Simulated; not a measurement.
# Liquid Al2O3 at 2400 K (135 atoms): cost and accuracy of settings

Aim: see how far forces, energy, pressure and gap of liquid Al2O3 at 2400 K (135 atoms) move when the settings change, and what each change costs. A setting counts as converged where the r.m.s. difference of forces stays under 1 % of the r.m.s. force.

Calculated with an electronic-structure code; Kohn-Sham DFT, PBE, PAW (set soft_2), plane waves.

This is a report of a sequence of runs, with most program output left out.

### 1. Starting point

The cell holds 135 atoms: 54 Al and 81 O. Its edges and angles: a = 11.608 Å, b = 11.608 Å, c = 11.608 Å, α = 90.0°, β = 90.0°, γ = 90.0°. 135 atoms (54 Al, 81 O) placed at random at 2.92 g/cm³, melted at 4500 K for 20 ps at fixed volume with the Morse and Coulomb pair potential with partial charges (Pedone, Malavasi, Menziani, Cormack and Segre, J. Phys. Chem. B 110, 11780 (2006)). Snapshot at the end of a hold of 20 ps at 2400 K and fixed volume. The starting density is a measured one.

What the set-up can't give: The starting topology of bonds comes from the classical model, and needn't be the one that DFT or experiment would give. Only the Γ point is sampled in the main run, in a cell whose shortest periodic width is 12 Å.

### 2. Plane-wave single point

The first run fixes the reference, at a cutoff of 420 eV.

Contents of input.yaml:

```yaml
crystal:
  lattice:
    - [11.6084, 0.0, 0.0]
    - [0.0, 11.6084, 0.0]
    - [0.0, 0.0, 11.6084]
  atoms:
    - { symbol: Al, position: [0.49206, 0.73836, 0.64875] }
    - { symbol: Al, position: [0.50308, 0.66782, 0.42222] }
    - { symbol: Al, position: [0.18017, 0.24431, 0.33566] }
    - { symbol: Al, position: [0.51847, 0.85022, 0.26179] }
    - { symbol: Al, position: [0.78477, 0.8803, 0.24176] }
    - { symbol: Al, position: [0.53637, 0.04576, 0.46982] }
    - { symbol: Al, position: [0.92405, 0.00051, 0.92866] }
    - { symbol: Al, position: [0.06626, 0.05125, 0.40239] }
    - { symbol: Al, position: [0.86837, 0.63555, 0.4298] }
    - { symbol: Al, position: [0.50258, 0.57018, 0.19068] }
    - { symbol: Al, position: [0.39664, 0.31637, 0.1597] }
    - { symbol: Al, position: [0.75268, 0.97381, 0.71822] }
    - { symbol: Al, position: [0.85744, 0.66446, 0.11195] }
    - { symbol: Al, position: [0.51606, 0.30245, 0.51145] }
    - { symbol: Al, position: [0.35058, 0.27039, 0.84132] }
    - { symbol: Al, position: [0.06139, 0.87266, 0.16046] }
    - { symbol: Al, position: [0.50646, 0.95869, 0.84195] }
    - { symbol: Al, position: [0.70969, 0.0543, 0.05157] }
    - { symbol: Al, position: [0.44541, 0.45367, 0.94246] }
    - { symbol: Al, position: [0.19617, 0.4624, 0.80473] }
    - { symbol: Al, position: [0.07722, 0.25585, 0.84034] }
    - { symbol: Al, position: [0.08591, 0.76918, 0.94274] }
    - { symbol: Al, position: [0.71951, 0.479, 0.85044] }
    - { symbol: Al, position: [0.34817, 0.79868, 0.11356] }
    - { symbol: Al, position: [0.69038, 0.82977, 0.48738] }
    - { symbol: Al, position: [0.76471, 0.34148, 0.41898] }
    - { symbol: Al, position: [0.4459, 0.70461, 0.87512] }
    - { symbol: Al, position: [0.00981, 0.78725, 0.53979] }
    - { symbol: Al, position: [0.15, 0.59445, 0.53307] }
    - { symbol: Al, position: [0.3407, 0.44696, 0.35996] }
    - { symbol: Al, position: [0.28172, 0.8242, 0.47893] }
    - { symbol: Al, position: [0.80178, 0.07009, 0.40816] }
    [... 97 atom lines left out ...]
    - { symbol: O, position: [0.29236, 0.50158, 0.92155] }
    - { symbol: O, position: [0.13588, 0.96431, 0.23005] }
    - { symbol: O, position: [0.5049, 0.07875, 0.97658] }
    - { symbol: O, position: [0.36081, 0.94207, 0.15676] }
    - { symbol: O, position: [0.59609, 0.75972, 0.38715] }
    - { symbol: O, position: [0.06503, 0.94844, 0.98198] }
kpoints:
  mp_grid: { grid: [1, 1, 1] }
hamiltonian:
  xc: pbe
scf:
  occupations: { method: fermi_dirac, width: 0.207 }
output:
  forces: true
  stress: true
  populations: true
  dos:
    method: { smearing: { sigma: 0.15 } }
    de: 0.1
    projected: { site_lists: { Al: [Al], O: [O] } }
  eigenvalues: true
  write_density: true
  write_potential: true
  volumetric_format: npy
```

Run with:

```sh
> dft run input.yaml --threads 8 --pin off --max-ram 15872MiB --backend cpu --events-out ev --progress --plain --runs-dir out
```

Wall time 11 s (8 threads of Intel Xeon Platinum 8488C (Sapphire Rapids), shared host); peak memory 2.3 GiB.

Read from the output:

```yaml
free_energy: -75106.6801 eV
free_energy_per_atom: -556.3458 eV/atom
scf_cycles: 10
pressure: 7.382 GPa
r_m_s_force_component: 2.475 eV/Å
longest_force: 10.86 eV/Å
fermi_energy: 6.407 eV
spacing_of_highest_filled_and_lowest_empty_level: 1.273 eV
levels_partly_filled_by_over_2_per_cent: 2
spilling_of_the_projection: 0.008763
```

The r.m.s. force component of 2.5 eV/Å and the pressure of 7.4 GPa set the scale for the differences below.

### 3. Cutoff 600 eV

A higher cutoff tests whether the basis of the reference is converged. It goes from 420 to 600 eV.

input.yaml, the sections that differ from step 2:

```yaml
output:
  forces: true
  stress: true
  populations: intrinsic
  dos:
    method: { smearing: { sigma: 0.08 } }
    de: 0.1
    projected: { site_lists: { Al: [Al], O: [O] } }
  eigenvalues: true
basis:
  ecutwfc: "600 eV"
# crystal, kpoints, hamiltonian, scf: as in step 2
```

The job ended after 16 s (8 threads; peak memory 3.6 GiB).

Forces differ from the reference by 0.77 meV/Å r.m.s., 0.031 % of their size, well within a tolerance of 1 %; the energy by -3.5 meV/atom. It took 16 s and 10 cycles; the reference's time can't be set against it, since the two runs asked for unlike analyses.

### 4. Cutoff 500 eV

A higher cutoff tests whether the basis of the reference is converged. It goes from 420 to 500 eV.

input.yaml, as its differences from that of step 3:

```diff
@@ -16,3 +16,3 @@
   stress: true
-  populations: intrinsic
+  populations: true
   dos:
@@ -23,2 +23,2 @@
 basis:
-  ecutwfc: "600 eV"
+  ecutwfc: "500 eV"
```

The job ended after 12 s (8 threads; peak memory 2.9 GiB).

Forces differ from the reference by 0.88 meV/Å r.m.s., 0.035 % of their size, well within a tolerance of 1 %; the energy by -3.1 meV/atom.

### 5. Dispersion D3(BJ)

Semilocal functionals miss long-range dispersion, so a term for it is added. Such a term doesn't depend on the density, so the levels stay.

This step: Kohn-Sham DFT, PBE+D3(BJ), PAW (set soft_2), plane waves.

input.yaml, the sections that differ from step 4:

```yaml
hamiltonian:
  xc: pbe
  dispersion: d3bj
output:
  forces: true
  stress: true
  populations: true
  dos:
    method: { smearing: { sigma: 0.1 } }
    de: 0.1
    projected: { site_lists: { Al: [Al], O: [O] } }
  eigenvalues: true
# crystal, kpoints, scf: as in step 4
# basis: removed
```

The job ended after 9.9 s (8 threads; peak memory 2.3 GiB).

Forces differ from the reference by 4.7 meV/Å r.m.s., 0.19 % of their size; the pressure by -2.5 GPa.

### 6. Functional PBE0

PBE0 mixes in a quarter of exact exchange at all ranges.

This step: Kohn-Sham DFT, PBE0, PAW (set soft_2), plane waves.

input.yaml, as its differences from that of step 5:

```diff
@@ -10,4 +10,3 @@
 hamiltonian:
-  xc: pbe
-  dispersion: d3bj
+  xc: pbe0
 scf:
@@ -19,3 +18,3 @@
   dos:
-    method: { smearing: { sigma: 0.1 } }
+    method: { smearing: { sigma: 0.08 } }
     de: 0.1
```

Wall time 2.5 min (8 threads); peak memory 6.4 GiB; 19 min of CPU time.

The program notes that the exchange threshold is loose for the stress and the SCF threshold is loose for the stress.

Forces differ from the reference by 176 meV/Å r.m.s., 7.1 % of their size; the pressure by -5.6 GPa and the gap by +2.0 eV. It took 2.5 min and 27 cycles; the reference's time can't be set against it, since the two runs asked for unlike analyses.

### 7. K-mesh 2×2×2

A denser mesh tests the sampling of the Brillouin zone.

This step: Kohn-Sham DFT, PBE, PAW (set soft_2), plane waves.

input.yaml, the sections that differ from step 6:

```yaml
kpoints:
  mp_grid: { grid: [2, 2, 2] }
hamiltonian:
  xc: pbe
output:
  forces: true
  stress: true
  populations: true
  dos:
    method: { smearing: { sigma: 0.1 } }
    de: 0.1
    projected: { site_lists: { Al: [Al], O: [O] } }
  eigenvalues: true
# crystal, scf: as in step 6
```

It took 1.8 min on 8 threads; peak memory 12 GiB; 11 min of CPU time.

The program notes that it cut back its work space to fit the memory limit.

Forces differ from the reference by 11 meV/Å r.m.s., 0.44 % of their size, within a tolerance of 1 %; the energy by -0.95 meV/atom. It took 1.8 min and 10 cycles; the reference's time can't be set against it, since the two runs asked for unlike analyses.

### 8. Functional HSE06

HSE06 mixes in a quarter of exact exchange at short range, which counters self-interaction, at a higher cost.

This step: Kohn-Sham DFT, HSE06, PAW (set soft_2), plane waves.

input.yaml, as its differences from that of step 7:

```diff
@@ -8,5 +8,5 @@
 kpoints:
-  mp_grid: { grid: [2, 2, 2] }
+  mp_grid: { grid: [1, 1, 1] }
 hamiltonian:
-  xc: pbe
+  xc: hse06
 scf:
```

Elapsed: 2.4 min, on 8 threads; peak memory 6.4 GiB; 18 min of CPU time.

Forces differ from the reference by 174 meV/Å r.m.s., 7.0 % of their size; the pressure by -5.5 GPa and the gap by +1.3 eV. It took 2.4 min and 27 cycles; the reference's time can't be set against it, since the two runs asked for unlike analyses.

Read from the output:

- free energy: -75117.6156 eV
- free energy per atom: -556.4268 eV/atom
- SCF cycles: 27
- pressure: 1.844 GPa
- r.m.s. force component: 2.502 eV/Å
- longest force: 11.04 eV/Å
- Fermi energy: 6.083 eV
- gap (highest filled to lowest empty level): 2.572 eV
- spilling of the projection: 0.00924

Length of the force by element and coordination:

| element | coordination | atoms | mean length of the force (eV/Å) | spread | least | most |
| --- | --- | --- | --- | --- | --- | --- |
| Al | all | 54 | 4.27 | 2.03 | 1.09 | 10.0 |
| Al | 3 | 3 | 2.22 | 0.658 | 1.46 | 3.06 |
| Al | 4 | 29 | 4.42 | 1.78 | 1.87 | 7.97 |
| Al | 5 | 19 | 4.30 | 2.28 | 1.09 | 10.0 |
| Al | 6 | 3 | 4.70 | 2.30 | 1.58 | 7.06 |
| O | all | 81 | 3.51 | 2.02 | 0.450 | 11.0 |
| O | 2 | 15 | 3.59 | 2.59 | 0.450 | 10.8 |
| O | 3 | 57 | 3.55 | 1.95 | 0.742 | 11.0 |
| O | 4 | 8 | 3.18 | 1.30 | 1.74 | 6.00 |
| O | 5 | 1 | 2.95 | 0 | 2.95 | 2.95 |

Löwdin charges by element and coordination (they lack the spilled electrons, 0.044 e an atom on average):

| element | coordination | atoms | mean charge (e) | spread | least | most |
| --- | --- | --- | --- | --- | --- | --- |
| Al | all | 54 | 1.40 | 0.0403 | 1.31 | 1.49 |
| Al | 3 | 3 | 1.43 | 0.0302 | 1.39 | 1.47 |
| Al | 4 | 29 | 1.41 | 0.0387 | 1.34 | 1.49 |
| Al | 5 | 19 | 1.39 | 0.041 | 1.31 | 1.46 |
| Al | 6 | 3 | 1.41 | 0.0238 | 1.38 | 1.44 |
| O | all | 81 | -0.862 | 0.0309 | -0.930 | -0.793 |
| O | 2 | 15 | -0.890 | 0.0284 | -0.930 | -0.834 |
| O | 3 | 57 | -0.858 | 0.0271 | -0.906 | -0.800 |
| O | 4 | 8 | -0.850 | 0.0269 | -0.875 | -0.793 |
| O | 5 | 1 | -0.798 | 0 | -0.798 | -0.798 |

States in the cell by windows of 1 eV, zero at the Fermi level; the larger projections on atomic orbitals stand beside the total:

| from (eV) | to (eV) | total | O p | Al p | Al s |
| --- | --- | --- | --- | --- | --- |
| -10 | -9 | 28.2 | 21.5 | 2.1 | 3.8 |
| -9 | -8 | 43.2 | 33.7 | 4.2 | 4.1 |
| -8 | -7 | 59.2 | 47.3 | 7.3 | 3.0 |
| -7 | -6 | 71.9 | 60.3 | 7.8 | 1.9 |
| -6 | -5 | 78.3 | 69.2 | 6.0 | 1.1 |
| -5 | -4 | 78.3 | 71.7 | 4.0 | 0.7 |
| -4 | -3 | 72.5 | 68.1 | 2.3 | 0.4 |
| -3 | -2 | 41.3 | 39.1 | 1.0 | 0.2 |
| -2 | -1 | 4.5 | 4.2 | 0.1 | 0.0 |
| -1 | 1 | 0.0 | 0.0 | 0.0 | 0.0 |
| 1 | 2 | 2.0 | 0.2 | 0.2 | 1.1 |
| 2 | 3 | 6.5 | 1.3 | 2.1 | 2.0 |
| 3 | 4 | 14.8 | 2.8 | 5.9 | 3.8 |
| 4 | 5 | 21.5 | 3.5 | 9.0 | 5.4 |

Between -25 and -10 eV lie 171 more states.

The levels nearest the highest filled one (over half full), pooled over k-points and spins:

| level less the highest filled one (eV) | occupation |
| --- | --- |
| -0.977 | 2 |
| -0.970 | 2 |
| -0.923 | 2 |
| -0.786 | 2 |
| -0.521 | 2 |
| 0 | 2.00 |
| 2.57 | 0.004 |
| 3.66 | 0 |
| 4.01 | 0 |
| 4.09 | 0 |
| 4.31 | 0 |
| 4.52 | 0 |

### 9. The ladder side by side

Each row is set against the plane-wave reference (Kohn-Sham DFT, PBE, PAW (set soft_2), plane waves; r.m.s. force component 2.48 eV/Å). Energies are set beside the reference only for runs with its functional, potentials and electron count. The program adds a Pulay correction for the finite basis to its stress, so pressure follows the cutoff otherwise than in a code without one. Times are for 8 threads of Intel Xeon Platinum 8488C (Sapphire Rapids), shared host. The reference's time includes grids, which some other runs skip.

| run | Δ force, r.m.s. (meV/Å) | share of r.m.s. force (%) | Δ energy (meV/atom) | Δ pressure (GPa) | Δ gap (eV) | cycles | time | host memory (GiB) |
| --- | --- | --- | --- | --- | --- | --- | --- | --- |
| reference | - | - | - | - | - | 10 | 11 s | 2.3 |
| cutoff 600 eV | 0.771 | 0.0311 | -3.46 | 0.0058 | 4.0e-4 | 10 | 16 s | 3.6 |
| cutoff 500 eV | 0.879 | 0.0355 | -3.05 | 0.015 | 5.0e-4 | 10 | 12 s | 2.9 |
| dispersion D3(BJ) | 4.70 | 0.190 | - | -2.47 | 0 | 10 | 9.9 s | 2.3 |
| functional PBE0 | 176 | 7.12 | - | -5.63 | 2.04 | 27 | 2.5 min | 6.4 |
| k-mesh 2×2×2 | 10.8 | 0.436 | -0.948 | 4.0e-4 | - | 10 | 1.8 min | 12 |
| functional HSE06 | 174 | 7.02 | - | -5.54 | 1.30 | 27 | 2.4 min | 6.4 |

### 10. What the reference run shows

The comparisons rest on this run, so its electronic structure is set out here.

Neighbours are counted within 2.48 Å (O-Al).

Length of the force by element and coordination:

| element | coordination | atoms | mean length of the force (eV/Å) | spread | least | most |
| --- | --- | --- | --- | --- | --- | --- |
| Al | all | 54 | 4.21 | 2.00 | 1.22 | 9.76 |
| Al | 3 | 3 | 2.19 | 0.737 | 1.22 | 3.01 |
| Al | 4 | 29 | 4.34 | 1.81 | 1.80 | 7.94 |
| Al | 5 | 19 | 4.23 | 2.17 | 1.25 | 9.76 |
| Al | 6 | 3 | 4.81 | 2.36 | 1.64 | 7.29 |
| O | all | 81 | 3.45 | 2.06 | 0.476 | 10.9 |
| O | 2 | 15 | 3.61 | 2.55 | 0.476 | 10.7 |
| O | 3 | 57 | 3.47 | 2.00 | 0.600 | 10.9 |
| O | 4 | 8 | 3.10 | 1.43 | 1.33 | 6.07 |
| O | 5 | 1 | 2.87 | 0 | 2.87 | 2.87 |

Löwdin charges by element and coordination (they lack the spilled electrons, 0.042 e an atom on average):

| element | coordination | atoms | mean charge (e) | spread | least | most |
| --- | --- | --- | --- | --- | --- | --- |
| Al | all | 54 | 1.34 | 0.0398 | 1.24 | 1.44 |
| Al | 3 | 3 | 1.35 | 0.0278 | 1.32 | 1.39 |
| Al | 4 | 29 | 1.35 | 0.0374 | 1.30 | 1.44 |
| Al | 5 | 19 | 1.33 | 0.0429 | 1.24 | 1.39 |
| Al | 6 | 3 | 1.35 | 0.0192 | 1.33 | 1.37 |
| O | all | 81 | -0.826 | 0.0328 | -0.895 | -0.752 |
| O | 2 | 15 | -0.850 | 0.031 | -0.895 | -0.787 |
| O | 3 | 57 | -0.823 | 0.0298 | -0.874 | -0.755 |
| O | 4 | 8 | -0.812 | 0.0317 | -0.845 | -0.752 |
| O | 5 | 1 | -0.766 | 0 | -0.766 | -0.766 |

States in the cell by windows of 1 eV, zero at the Fermi level; the larger projections on atomic orbitals stand beside the total:

| from (eV) | to (eV) | total | O p | Al p | Al s |
| --- | --- | --- | --- | --- | --- |
| -10 | -9 | 6.1 | 4.7 | 0.4 | 0.8 |
| -9 | -8 | 24.4 | 18.3 | 1.9 | 3.6 |
| -8 | -7 | 44.7 | 34.2 | 4.3 | 4.9 |
| -7 | -6 | 61.4 | 48.3 | 7.9 | 3.5 |
| -6 | -5 | 77.3 | 64.2 | 8.9 | 2.1 |
| -5 | -4 | 83.1 | 73.2 | 6.6 | 1.2 |
| -4 | -3 | 82.2 | 75.3 | 4.1 | 0.7 |
| -3 | -2 | 73.6 | 69.2 | 2.3 | 0.4 |
| -2 | -1 | 30.8 | 29.2 | 0.8 | 0.1 |
| -1 | 0 | 2.3 | 2.2 | 0.1 | 0.0 |
| 0 | 1 | 2.0 | 0.2 | 0.2 | 1.1 |
| 1 | 2 | 4.0 | 1.0 | 1.2 | 1.2 |
| 2 | 3 | 15.2 | 3.4 | 5.4 | 4.1 |
| 3 | 4 | 22.1 | 4.2 | 8.7 | 5.7 |
| 4 | 5 | 31.9 | 5.1 | 15.1 | 6.6 |

Between -23 and -10 eV lie 162 more states.

The levels nearest the highest filled one (over half full), pooled over k-points and spins:

| level less the highest filled one (eV) | occupation |
| --- | --- |
| -0.789 | 2.00 |
| -0.755 | 2.00 |
| -0.714 | 2.00 |
| -0.671 | 2.00 |
| -0.391 | 1.99 |
| 0 | 1.92 |
| 1.27 | 0.103 |
| 2.35 | 0.001 |
| 2.67 | 0 |
| 2.75 | 0 |
| 2.93 | 0 |
| 3.15 | 0 |

Electrostatic potential energy in the bc plane at fractional x = 0.282, with atoms of Al and O within 0.2 Å of it. With pseudopotentials it is smooth inside the atoms' cores, unlike the true potential.

Values in eV, 13 rows by 16 columns, each cell a mean:
```
  9  -9  -5   9   8   8   9  -8 -18  -1  -2   3   7  10  10  10
  7   9   9   3  -4   2   6  -7 -12   7   8   8   8   8   8   6
  8   8   8   3  -3   4   4   0   4   8   9   7  -2  -6  -3   5
  7   8   9   8   8   6   7   7   8  10  10   7  -6  -5  -6   7
  1  -1 -19 -20  -2  -6  -3   9  11  11  11  10   6   1 -15 -12
  4   2   0  -1  -4  -6  -6   8  10  10  10  10   4  -1 -12  -9
 10  10  11  10   7   4   6   8   9  10  10   7  -7  -4  -5   8
 10   7  10   8   7   7   1  -2  -3   3  10   8  -4  -9   1   8
 -2   4   8   5   3  -2  -4  -8  -1   5   6   6 -14 -25   5   1
 -5  -5   7   8  -4 -27  -3   6   8   8   3   4   5   4   6  -8
 -5   2   2   9   7   2   9  10  11  -1 -17   3   1   2   6  -1
  7   6   7  10   8   7   9  10  10  -3 -18   1  -8  -6   6   9
  9  -2   1  10  10  10  10  10   6  -7  -9   0   3   4   8  10
```
Columns run along b (11.6 Å; values clipped at the 3rd and 97th percentile), rows up along c (11.6 Å). Atoms in or near the plane, at fractional coordinates: Al at (0.82, 0.48), Al at (0.01, 0.25), Al at (0.84, 0.75), Al at (0.34, 0.60), O at (0.82, 0.34), O at (0.18, 0.63), O at (0.93, 0.61), O at (0.64, 0.15), O at (0.33, 0.26), O at (0.50, 0.92).

Valence density in the bc plane at fractional x = 0.282, with atoms of Al and O within 0.2 Å of it. It is the smooth field of the valence electrons, not physical close to the nuclei.

Values in e/Å³, 13 rows by 16 columns, each cell a mean:
```
0.3 1.8 1.6 0.2 0.1 0.1 0.1 2.0 3.2 0.4 0.2 0.6 0.4 0.1 0.0 0.1
0.2 0.2 0.2 0.2 0.4 0.2 0.2 1.5 2.3 0.3 0.1 0.1 0.1 0.1 0.3 0.6
0.2 0.0 0.0 0.2 0.5 0.3 0.2 0.2 0.1 0.0 0.0 0.1 0.1 0.1 0.4 0.5
0.1 0.1 0.3 0.3 0.2 0.3 0.3 0.1 0.1 0.0 0.0 0.1 0.2 0.1 0.2 0.2
0.3 0.4 3.3 3.6 0.4 0.2 0.2 0.1 0.1 0.0 0.0 0.1 0.1 0.3 2.6 2.4
0.2 0.2 1.1 1.1 0.2 0.1 0.1 0.1 0.1 0.0 0.1 0.2 0.2 0.3 2.2 2.0
0.1 0.1 0.1 0.1 0.1 0.2 0.2 0.1 0.1 0.1 0.1 0.2 0.1 0.1 0.2 0.1
0.2 0.5 0.2 0.0 0.1 0.1 0.1 0.3 1.2 0.9 0.1 0.1 0.6 0.8 0.2 0.1
0.2 0.3 0.1 0.1 0.4 0.9 0.4 0.2 0.7 0.5 0.1 0.2 2.5 4.1 0.5 0.1
0.1 0.2 0.2 0.1 1.2 4.6 1.1 0.1 0.1 0.1 0.2 0.2 0.5 0.7 0.2 0.1
0.2 0.3 0.9 0.4 0.2 0.6 0.2 0.0 0.1 1.3 3.3 0.6 0.1 0.1 0.3 0.4
0.1 0.2 0.4 0.2 0.0 0.0 0.0 0.0 0.1 1.2 3.0 0.6 0.1 0.1 0.2 0.2
0.2 0.9 0.8 0.1 0.0 0.0 0.0 0.1 0.2 0.2 0.3 0.5 0.4 0.1 0.0 0.0
```
Columns run along b (11.6 Å), rows up along c (11.6 Å). Atoms in or near the plane, at fractional coordinates: Al at (0.82, 0.48), Al at (0.01, 0.25), Al at (0.84, 0.75), Al at (0.34, 0.60), O at (0.82, 0.34), O at (0.18, 0.63), O at (0.93, 0.61), O at (0.64, 0.15), O at (0.33, 0.26), O at (0.50, 0.92).

Mean Löwdin charges: Al +1.34, O -0.83 e (they miss 0.88 % of the electrons, so they add up to more than the cell's charge). The largest share in the top eV of filled states is O p (96 % of the projected weight), and in the lowest eV of empty states Al s (48 % of the projected weight).

(Part 1 of 2 ends here.)

[Logs are printed without paths, hosts, clocks, repeated set-up lines and the standing remarks that a program may print on its own settings, such as how far it seeks lower states.]

[Hosts, paths, dates, database ids (printed as entryN), source tags and the programs' standing remarks are cut or masked in the printed files.]
